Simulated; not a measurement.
# Ca3GeO (Pm-3m): a soft mode frozen in, part 2 of 3

Aim: this structure of Ca3GeO (Pm-3m) is to be tested for unstable modes, and one is followed downhill.

DFT PBEsol, scalar-relativistic, plane waves, PAW; PAW set soft_1.

So far, highest frequency on the path or at a solved wavevector (cm⁻¹): step 2 (the dispersion) 423. Also lowest frequency on the path (cm⁻¹): step 2 -40.3.

### Step 4. The mode frozen in, largest atomic shift 0.22 Å

The atoms are moved along the unstable eigenvector, the largest shift by 0.22 Å, with the cell fixed.

Input file input.yaml:

```yaml
crystal:
  lattice:
    - [4.6696542731, 4.6696542731, 0.0]
    - [4.6696542731, 0.0, 4.6696542731]
    - [4.6696542731, 0.0, -4.6696542731]
  atoms:
    - { symbol: Ca, position: [0.5333137065, -0.0333137065, -0.0333137065] }
    - { symbol: Ca, position: [0.4666862935, 0.5333137065, 0.5333137065] }
    - { symbol: Ca, position: [0.5, 0.0166568532, 0.4833431468] }
    - { symbol: Ca, position: [0.5, 0.4833431468, 0.0166568532] }
    - { symbol: Ca, position: [0.0, 0.4833431468, 0.0166568532] }
    - { symbol: Ca, position: [0.0, 0.0166568532, 0.4833431468] }
    - { symbol: Ge, position: [0.0, 0.0, 0.0] }
    - { symbol: Ge, position: [0.0, 0.5, 0.5] }
    - { symbol: O, position: [0.5, 0.25, 0.75] }
    - { symbol: O, position: [0.5, 0.75, 0.25] }
kpoints:
  mp_grid: { grid: [8, 8, 8] }
hamiltonian:
  xc: pbesol
  pseudopotentials: { kind: paw, paw: { folder: soft_1 }, xc_functional: pbe }
scf:
  occupations: { method: methfessel_paxton, width: 0.2 }
output:
  forces: true
  stress: true
  eigenvalues: true
```

Launch:

```console
dft run input.yaml --threads 4 --pin off --max-ram 10240MiB --backend cpu --events-out ev --progress --plain --runs-dir out
```

Numbers of over 12 decimals in the logs are rounded to 6 here.

The log of the run:

```text
[...]
Crystal: 10 atoms, lattice volume = 203.650 Å³
Basis set: ecut = 420 eV, 3943 PW (Γ), exchange–correlation on 90×90×90 points (8 copies of the dense FFT grid, shifted against one another)
Bands: 60, of which v1, the nominal top of the filled ones, is band 50 counted from 1 (49 counted from 0)
Symmetry: 8 space group operations
[...]
k-points: 95 of 512
[...]
k-point 0: bands = [... 46 lower, 7.8728, 9.3307, 9.3391, 9.3667, 9.3736, 9.3746, 10.1028, 10.1341, ... 6 higher]
  k-point 1: bands = [... 46 lower, 7.8441, 8.8051, 8.8297, 8.8376, 9.8218, 9.8301, 10.3113, 10.3285, ... 6 higher]
  k-point 2: bands = [... 46 lower, 7.7989, 8.0742, 8.3932, 8.3998, 10.1132, 10.1248, 10.5833, 10.7889, ... 6 higher]
  k-point 94: bands = [... 46 lower, 7.6836, 7.6836, 8.3828, 8.3828, 10.9378, 10.9378, 11.0041, 11.0041, ... 6 higher]
[key lines of the parts left out:]
SCF converged after 10 iterations
Free energy (F): -20402.339683 eV
Fermi energy:    9.355987 eV
P = ⅓ Tr σ = 0.0648 GPa (0.648 kbar)
```

Run time: 16 s. Hardware: 4 threads of Intel Xeon Platinum 8488C (Sapphire Rapids), shared host; peak memory 1.1 GiB.

Numbers from this step:

```
pressure                         : 0.06476 GPa
energy from the undistorted cell : -1.292 meV/atom
```

The energy, extrapolated to zero smearing, is -1.29 meV/atom against the undistorted cell.

The run ends at a pressure of 0.06 GPa, with forces up to 0.027 eV/Å.

### Step 5. Energy along the mode, all amplitudes (two of the runs are shown above)

An imaginary frequency means negative curvature, so the energy should fall and then rise again as anharmonic terms take over.

Numbers from this step:

```yaml
depth_at_the_lowest_point_sampled: 1.292 meV/atom
largest_atomic_shift_at_that_point: 0.22 Å
```

The energy from the parent by largest atomic shift:

| largest atomic shift (Å) | energy from the parent (meV/atom) |
| --- | --- |
| 0.000 | 0 |
| 0.040 | -0.074 |
| 0.080 | -0.283 |
| 0.140 | -0.758 |
| 0.220 | -1.29 |
| 0.320 | -0.432 |
| 0.450 | 7.60 |

Displacement at unit largest shift by atom:

| atom | x (Å) | y (Å) | z (Å) | size |
| --- | --- | --- | --- | --- |
| Ca1 | -0.707 | 0.707 | 0.000 | 1.000 |
| Ca2 | 0.707 | -0.707 | 0.000 | 1.000 |
| Ca3 | 0.000 | 0.000 | 0.707 | 0.707 |
| Ca4 | 0.000 | 0.000 | -0.707 | 0.707 |
| Ca5 | 0.000 | 0.000 | -0.707 | 0.707 |
| Ca6 | 0.000 | 0.000 | 0.707 | 0.707 |
| Ge7 | 0.000 | 0.000 | 0.000 | 0.000 |
| Ge8 | 0.000 | 0.000 | 0.000 | 0.000 |
| O9 | 0.000 | 0.000 | 0.000 | 0.000 |
| O10 | 0.000 | 0.000 | 0.000 | 0.000 |

The lowest of the steps tried is at 0.22 Å, 1.29 meV/atom below the parent; the bottom of the well need not coincide with a step.

### Step 6. Relaxing from the distorted cell

Starting from the lowest point found, all atoms and the cell are let go, so that strain and other modes of the same symmetry can join in.

input.yaml, as its differences from that of step 4:

```diff
@@ -27 +27,6 @@
   eigenvalues: true
+relax:
+  adjacent_minimum: "off"
+  f_tol: 0.002
+  max_steps: 120
+  cell: { stress_tol: 0.03 }
```

The log of the run:

```text
[...]
Crystal: 10 atoms, lattice volume = 203.650 Å³
Basis set: ecut = 420 eV, 3943 PW (Γ), exchange–correlation on 90×90×90 points (8 copies of the dense FFT grid, shifted against one another)
Bands: 60, of which v1, the nominal top of the filled ones, is band 50 counted from 1 (49 counted from 0)
Symmetry: 8 space group operations
[...]
k-points: 95 of 512
[...]
SCF iter   1: F=—  HF=-20407.472660 eV  |F-HF|=—  |Δ(HF+E_count)|=         —  Δρ=1.11e-1  dr2=2.66e1  ethr=3.10e-3  ⟨swp⟩=9.9  Hψ=25021  notcnv=0
[...]
SCF iter  10: F=-20402.339683 eV  HF=-20402.339683 eV  |F-HF|=1.13e-8  |Δ(HF+E_count)|=   5.23e-7  S|Δr|=    0.00e0  Δρ=4.22e-6  dr2=3.60e-8  ethr=1.00e-10  ⟨swp⟩=11.8  Hψ=29497  notcnv=0
SCF 1 converged in 10 iterations: F = -20402.339683 eV  dr2 = 3.60e-8
[...]
relax step   1: F+E_penalty+E_count = -20402.33968262 eV  Δ(F+E_penalty+E_count) = +0.000e0 eV  max|allowed force component| = 1.898e-2 eV/Å  Δτ_max = 0.0000 Å  P = +0.065 GPa  Ω = 203.650 Å³  (10 SCF iters, dr2 threshold 1.00e-7 eV, accepted)
Crystal: 10 atoms, lattice volume = 203.883 Å³
Basis set: ecut = 420 eV, 3955 PW (Γ), exchange–correlation on 90×90×90 points (8 copies of the dense FFT grid, shifted against one another)
[...]
SCF iter   6: F=-20402.340052 eV  HF=-20402.340052 eV  |F-HF|=1.46e-9  |Δ(HF+E_count)|=   2.26e-8  S|Δr|=    0.00e0  Δρ=3.15e-6  dr2=2.25e-8  ethr=2.16e-10  ⟨swp⟩=5.0  Hψ=17997  notcnv=0
SCF 2 converged in 6 iterations: F = -20402.340052 eV  dr2 = 2.25e-8
relax step   2: F+E_penalty+E_count = -20402.34005175 eV  Δ(F+E_penalty+E_count) = -3.691e-4 eV  max|allowed force component| = 9.766e-3 eV/Å  Δτ_max = 0.0060 Å  P = -0.009 GPa  Ω = 203.883 Å³  energy of the carried Pulay correction = -1.038e-4 eV  (6 SCF iters, dr2 threshold 2.16e-7 eV, accepted)
Crystal: 10 atoms, lattice volume = 203.864 Å³
Basis set: ecut = 420 eV, 3963 PW (Γ), exchange–correlation on 90×90×90 points (8 copies of the dense FFT grid, shifted against one another)
[...]
SCF iter   5: F=-20402.340356 eV  HF=-20402.340356 eV  |F-HF|=2.83e-8  |Δ(HF+E_count)|=   9.85e-9  S|Δr|=    0.00e0  Δρ=4.47e-6  dr2=3.40e-8  ethr=6.85e-11  ⟨swp⟩=4.0  Hψ=16957  notcnv=0
SCF 3 converged in 5 iterations: F = -20402.340356 eV  dr2 = 3.40e-8
relax step   3: F+E_penalty+E_count = -20402.34035556 eV  Δ(F+E_penalty+E_count) = -3.038e-4 eV  max|allowed force component| = 1.005e-2 eV/Å  Δτ_max = 0.0023 Å  P = -0.002 GPa  Ω = 203.864 Å³  energy of the carried Pulay correction = -9.550e-5 eV  (5 SCF iters, dr2 threshold 6.85e-8 eV, accepted)
[...]
relax step   4: F+E_penalty+E_count = -20402.33994785 eV  Δ(F+E_penalty+E_count) = +4.077e-4 eV  max|allowed force component| = 2.388e-2 eV/Å  Δτ_max = 0.0491 Å  P = +0.053 GPa  Ω = 203.805 Å³  energy of the carried Pulay correction = -6.919e-5 eV  (9 SCF iters, dr2 threshold 6.31e-9 eV, rejected (line search))
[...]
relax step   5: F+E_penalty+E_count = -20402.34071320 eV  Δ(F+E_penalty+E_count) = -3.576e-4 eV  max|allowed force component| = 1.479e-3 eV/Å  Δτ_max = 0.0172 Å  P = -0.000 GPa  Ω = 203.896 Å³  energy of the carried Pulay correction = -1.097e-4 eV  (10 SCF iters, accepted)
[...]
relax step   6: F+E_penalty+E_count = -20402.34071675 eV  Δ(F+E_penalty+E_count) = -3.547e-6 eV  max|allowed force component| = 3.864e-3 eV/Å  Δτ_max = 0.0048 Å  P = +0.001 GPa  Ω = 203.904 Å³  energy of the carried Pulay correction = -1.134e-4 eV  (9 SCF iters, accepted)
[...]
relax step   7: F+E_penalty+E_count = -20402.34072478 eV  Δ(F+E_penalty+E_count) = -8.031e-6 eV  max|allowed force component| = 1.879e-4 eV/Å  Δτ_max = 0.0013 Å  P = -0.000 GPa  Ω = 203.906 Å³  energy of the carried Pulay correction = -1.143e-4 eV  (7 SCF iters, dr2 threshold 9.33e-10 eV, accepted)
[...]
SCF iter   4: F=-20402.340840 eV  HF=-20402.340840 eV  |F-HF|=3.64e-12  |Δ(HF+E_count)|=   1.68e-9  S|Δr|=    0.00e0  Δρ=1.14e-7  dr2=1.72e-11  ethr=1.00e-12  ⟨swp⟩=3.2  Hψ=19436  notcnv=0
SCF 8 converged in 4 iterations: F = -20402.340840 eV  dr2 = 1.72e-11
relax step   8: F+E_penalty+E_count = -20402.34083988 eV  Δ(F+E_penalty+E_count) = -1.151e-4 eV  max|allowed force component| = 1.888e-4 eV/Å  Δτ_max = 0.0000 Å  P = +0.001 GPa  Ω = 203.906 Å³  stress off target by 3.14e-3 GPa  SCF on the basis re-selected at this cell (its energy is not comparable with the rows above)  (4 SCF iters)
basis re-selected at this cell: Δ(F+E_penalty+E_count) = -1.151e-4 eV, ΔP = +0.001 GPa vs the last step (what re-selecting the basis moved, of the pressure what is left beyond the Pulay correction that the steps carried, after the strain that the cell walked since its last selection, with what the two solves' SCF thresholds leave and, on support functions, any second-order correction that the steps lacked; it is no m [...]
SCF converged after 4 iterations
[...]
Free energy (F): -20402.340840 eV
[...]
Internal energy: -20402.341498 eV  (E = F + TS)
E sigma→0 (E₀):  -20402.341004 eV
Entropy (-TS):   0.000658 eV (0.066 meV/atom)
Fermi energy:    9.335481 eV
[...]
--- Forces (eV/Å), atoms counted from 1 ---
  atom   1  Ca     0.00018880    -0.00018880     0.00000000
  atom   2  Ca    -0.00018880     0.00018880    -0.00000000
  atom   3  Ca    -0.00000000     0.00000000     0.00009725
  atom   4  Ca     0.00000000     0.00000000    -0.00009725
  atom   5  Ca    -0.00000000     0.00000000    -0.00009725
  atom   6  Ca     0.00000000    -0.00000000     0.00009725
  atom   7  Ge    -0.00011545     0.00011545     0.00000000
  atom   8  Ge     0.00011545    -0.00011545    -0.00000000
  atom   9  O     -0.00000000     0.00000000     0.00000000
  atom  10  O      0.00000000    -0.00000000     0.00000000
  max |Σ_I F_I| component: 7.57e-29 eV/Å
--- Stress (GPa, compression-positive) ---
        0.001528      -0.001609      -0.000000
       -0.001609       0.001528       0.000000
       -0.000000       0.000000      -0.000097
  P = ⅓ Tr σ = 0.0010 GPa (0.010 kbar)
--- Band table (eV; the first three rows and the last of 95) ---
  k-point 0: bands = [... 46 lower, 7.8582, 9.2862, 9.3109, 9.3338, 9.3628, 9.3634, 10.1086, 10.1408, ... 6 higher]
  k-point 1: bands = [... 46 lower, 7.8329, 8.7795, 8.8065, 8.8192, 9.8080, 9.8097, 10.3043, 10.3272, ... 6 higher]
  k-point 2: bands = [... 46 lower, 7.7879, 8.0571, 8.3751, 8.3845, 10.1050, 10.1143, 10.5568, 10.7697, ... 6 higher]
  k-point 94: bands = [... 46 lower, 7.6732, 7.6732, 8.3652, 8.3652, 10.9196, 10.9196, 10.9832, 10.9832, ... 6 higher]
--- Relaxed structure (7 steps of the walk, 6 accepted, 1 SCFs on fresh bases) ---
  F+E_penalty+E_count = -20402.34083988 eV   max|allowed force component| = 1.888e-4 eV/Å   (the final SCF, on the basis selected at the relaxed cell)
  cell:  # Å, volume = 203.9062 Å³
    - [4.666411, 4.666411, 0.0]
    - [4.674270, -0.00785897, 4.666314]
    - [4.674270, -0.00785897, -4.666314]
  atoms:
    - { symbol: Ca, position: [0.536987, -0.036987, -0.036987] }
    - { symbol: Ca, position: [0.463013, 0.536987, 0.536987] }
    - { symbol: Ca, position: [0.500000, 0.018793, 0.481207] }
    - { symbol: Ca, position: [0.500000, 0.481207, 0.018793] }
    - { symbol: Ca, position: [-1.0842021724855044e-19, 0.481207, 0.018793] }
    - { symbol: Ca, position: [-1.0842021724855044e-19, 0.018793, 0.481207] }
    - { symbol: Ge, position: [-0.000857513, 0.000857513, 0.000857513] }
    - { symbol: Ge, position: [0.000857513, 0.499142, 0.499142] }
    - { symbol: O, position: [0.5, 0.25, 0.75] }
    - { symbol: O, position: [0.5, 0.75, 0.25] }
```

Run time: 1.8 min. Hardware: 4 threads; peak memory 1.2 GiB; 6.9 min of CPU time.

Step by step:

| step | energy less that of the first step (eV) | largest force component (eV/Å) | pressure (GPa) | volume (Å³) |
| --- | --- | --- | --- | --- |
| 1 | 0.0000 | 0.0190 | 0.06 | 203.65 |
| 2 | -0.0004 | 0.0098 | -0.01 | 203.88 |
| 3 | -0.0007 | 0.0100 | 0.00 | 203.86 |
| 4 | -0.0003 | 0.0239 | 0.05 | 203.81 |
| 5 | -0.0010 | 0.0015 | 0.00 | 203.90 |
| 6 | -0.0010 | 0.0039 | 0.00 | 203.90 |
| 7 | -0.0010 | 0.0002 | 0.00 | 203.91 |
| 8* | -0.0012 | 0.0002 | 0.00 | 203.91 |

Relaxation steps marked * repeat the geometry before them on a plane-wave basis chosen anew for their cell, so energy and pressure can jump there. Relaxation step 4 was tried and not accepted.

Forces are held to the 8 operations that the run works with; a distortion that breaks them can't arise in this run.

| conventional cell, symmetrised | before | after | change |
| --- | --- | --- | --- |
| a (Å) | 6.604 | 6.599 | -0.1 % |
| b (Å) | 9.339 | 9.333 | -0.1 % |
| c (Å) | 6.604 | 6.622 | +0.3 % |
| volume (Å³/atom) | 20.36 | 20.39 | +0.1 % |

The atoms that moved most (Å, as changes of fractional coordinates times the final cell):

| atom | dx | dy | dz | length |
| --- | --- | --- | --- | --- |
| Ca1 | -0.017 | 0.017 | 0.000 | 0.024 |
| Ca2 | 0.017 | -0.017 | 0.000 | 0.024 |
| Ca3 | 0.000 | 0.000 | 0.020 | 0.020 |
| Ca4 | 0.000 | 0.000 | -0.020 | 0.020 |
| Ca5 | 0.000 | 0.000 | -0.020 | 0.020 |
| Ca6 | 0.000 | 0.000 | 0.020 | 0.020 |
| Ge8 | -0.004 | 0.004 | 0.000 | 0.006 |
| Ge7 | 0.004 | -0.004 | 0.000 | 0.006 |

Numbers from this step:

| Item | Value |
| --- | --- |
| pressure | 9.86e-4 GPa |
| volume per atom | 20.39 Å³ |
| gap on the k-mesh | 0.02901 eV |

The distorted start has space group Imma; the relaxation ends in Imma.

### Step 7. The new phase in its own primitive cell

The relaxed structure is symmetrised, reduced to its primitive cell and relaxed tightly, as its phonons need.

input.yaml, the sections that differ from step 6:

```yaml
crystal:
  lattice:
    - [-3.2996512086, 4.6663137574, 3.310765467]
    - [3.2996512086, -4.6663137574, 3.310765467]
    - [3.2996512086, 4.6663137574, -3.310765467]
  atoms:
    - { symbol: Ca, position: [0.7130128047, 0.4630128047, 0.25] }
    - { symbol: Ca, position: [0.2869871953, 0.5369871953, 0.75] }
    - { symbol: Ca, position: [0.768793412, 0.0, 0.268793412] }
    - { symbol: Ca, position: [0.231206588, 0.0, 0.731206588] }
    - { symbol: Ca, position: [0.231206588, 0.5, 0.231206588] }
    - { symbol: Ca, position: [0.768793412, 0.5, 0.768793412] }
    - { symbol: Ge, position: [0.7508575125, 0.0008575125, 0.75] }
    - { symbol: Ge, position: [0.2491424875, 0.9991424875, 0.25] }
    - { symbol: O, position: [0.0, 0.5, 0.5] }
    - { symbol: O, position: [0.5, 0.5, 0.0] }
relax:
  adjacent_minimum: "off"
  f_tol: 0.001
  max_steps: 60
  cell: { stress_tol: 0.01 }
# kpoints, hamiltonian, scf, output: as in step 6
```

The log of the run:

```text
[...]
Crystal: 10 atoms, lattice volume = 203.906 Å³
Basis set: ecut = 420 eV, 3963 PW (Γ), exchange–correlation on 90×90×90 points (8 copies of the dense FFT grid, shifted against one another)
Bands: 60, of which v1, the nominal top of the filled ones, is band 50 counted from 1 (49 counted from 0)
Symmetry: 8 space group operations
[...]
k-points: 95 of 512
[...]
- { symbol: Ca, position: [0.768793, -5.551115123125783e-17, 0.268793] }
    - { symbol: Ca, position: [0.231207, 0.0, 0.731207] }
    - { symbol: Ca, position: [0.231206588, 0.5, 0.231207] }
    - { symbol: Ca, position: [0.768793412, 0.5, 0.768793412] }
    - { symbol: Ge, position: [0.750858, 0.000857512, 0.750000] }
    - { symbol: Ge, position: [0.249142, 0.999142, 0.25] }
    - { symbol: O, position: [0.0, 0.500000, 0.500000] }
    - { symbol: O, position: [0.500000, 0.500000, 0.0] }
[key lines of the parts left out:]
SCF converged after 7 iterations
Free energy (F): -20402.340840 eV
Fermi energy:    9.335481 eV
P = ⅓ Tr σ = 0.0010 GPa (0.010 kbar)
```

It took 29 s on 4 threads; peak memory 1.2 GiB.

Little changed from the start: no atom moved by 0.005 Å and no cell edge by 0.1 %.

Numbers from this step:

```
pressure           : 9.87e-4 GPa
direct gap on mesh : 0.02901 eV
```

The largest force component left is 0.27 meV/Å and the pressure is 0.001 GPa, within the tolerances set. The cell now holds 20.39 Å³/atom.

(Continued in part 3 of 3.)

[Logs are printed without paths, hosts, clocks, repeated set-up lines and the standing remarks that a program may print on its own settings, such as how far it seeks lower states.]

[Hosts, paths, dates, database ids (printed as entryN), source tags and the programs' standing remarks are cut or masked in the printed files.]
